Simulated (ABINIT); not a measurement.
SnO2 (Imma), treated twice.

```xyz
12
Lattice="-3.2489 3.4145 3.4140 3.2489 -3.4145 3.4140 3.2489 3.4145 -3.4140" Properties=species:S:1:pos:R:3 pbc="T T T"
Sn    0.0000    5.1217    1.6824
Sn    3.2489   -1.7072    1.7316
Sn    1.6244    1.7072    1.7070
Sn   -1.6244    1.7072    1.7070
O     1.6421    1.7072   -0.3858
O     3.2489    3.0287    1.7347
O     4.8557    1.7072   -0.3858
O     3.2489    0.3858    1.7347
O     0.0000    3.0287    1.6793
O     0.0000    0.3858    1.6793
O    -1.6068    1.7072    3.7998
O     1.6068    1.7072    3.7998
```

The cell and positions are those that the Materials Project relaxed with its own functionals (PBE, PBE+U or r2SCAN), kept fixed. This is not the form that SnO2 usually takes at ambient conditions.

The first (ABINIT, G0W0 on LDA, norm-conserving files, 2×2×2 mesh, 112 bands, screening to 37.6 eV, Godby-Needs plasmon pole) moved the gap on the mesh from 0.48 eV to 2.45 eV.

Q: What gap does the second give (ABINIT, G0W0 on LDA, norm-conserving files, 2×2×2 mesh, 174 bands, screening to 67.5 eV, Godby-Needs plasmon pole)?

1.96 eV, that is −0.49 eV from the first. More bands and a higher cutoff deepen the correlation part, unequally for the two edges.

The 2×2×2 mesh is coarse for this cell, which bears on the long-range parts of exchange and screening.

The many-body steps are scalar-relativistic: spin-orbit coupling is not in them.

Measured cost of this study's runs, whether or not they are used above (ABINIT, LDA, SnO2, 12 atoms, cutoff 42 Ha), on shared hosts:

| run | k-mesh | bands | screening cutoff | frequencies | hardware | wall time |
| --- | --- | --- | --- | --- | --- | --- |
| SCF | 4×4×4 | – | – | – | 8 MPI ranks of AMD EPYC 9B45 (Zen 5) | 2.4 min |
| states at fixed density | 2×2×2 | 462 | – | – | 5 MPI ranks of AMD EPYC 9B45 (Zen 5) | 5.9 min |
| screening | 2×2×2 | 112 | 1.4 Ha | plasmon pole | 8 MPI ranks of AMD EPYC 9B45 (Zen 5) | 35 s |
| G0W0 self-energy | 2×2×2 | 112 | 1.4 Ha | plasmon pole | 8 MPI ranks of AMD EPYC 9B45 (Zen 5) | 5.9 s |
| screening | 2×2×2 | 174 | 2.5 Ha | plasmon pole | 8 MPI ranks of AMD EPYC 9B45 (Zen 5) | 77 s |
| G0W0 self-energy | 2×2×2 | 174 | 2.5 Ha | plasmon pole | 8 MPI ranks of AMD EPYC 9B45 (Zen 5) | 9.3 s |

Each time is that of one step. Some steps read the files of earlier runs, which need not all be listed here.

[Paths, hosts, dates, memory and timing lines, banners, echoed tables and standing remarks are left out of the program output.]

[Logs are printed without paths, hosts, clocks, repeated set-up lines and the standing remarks that a program may print on its own settings, such as how far it seeks lower states.]

[Runs of the session that timed out or met a known fault of the program may be left out.]

[Hosts, paths, dates, database ids (printed as entryN), source tags and the programs' standing remarks are cut or masked in the printed files.]

[G0W0 gaps are taken among the corrected bands and points alone; a level outside them can change the order at an edge.]

[Where the unnamed code stands beside ABINIT at settings called matched, ABINIT's density can come from a denser mesh and the files from another edition; pairs whose starting gaps differed by over 0.03 eV were left out, so agreement reads better than it is.]
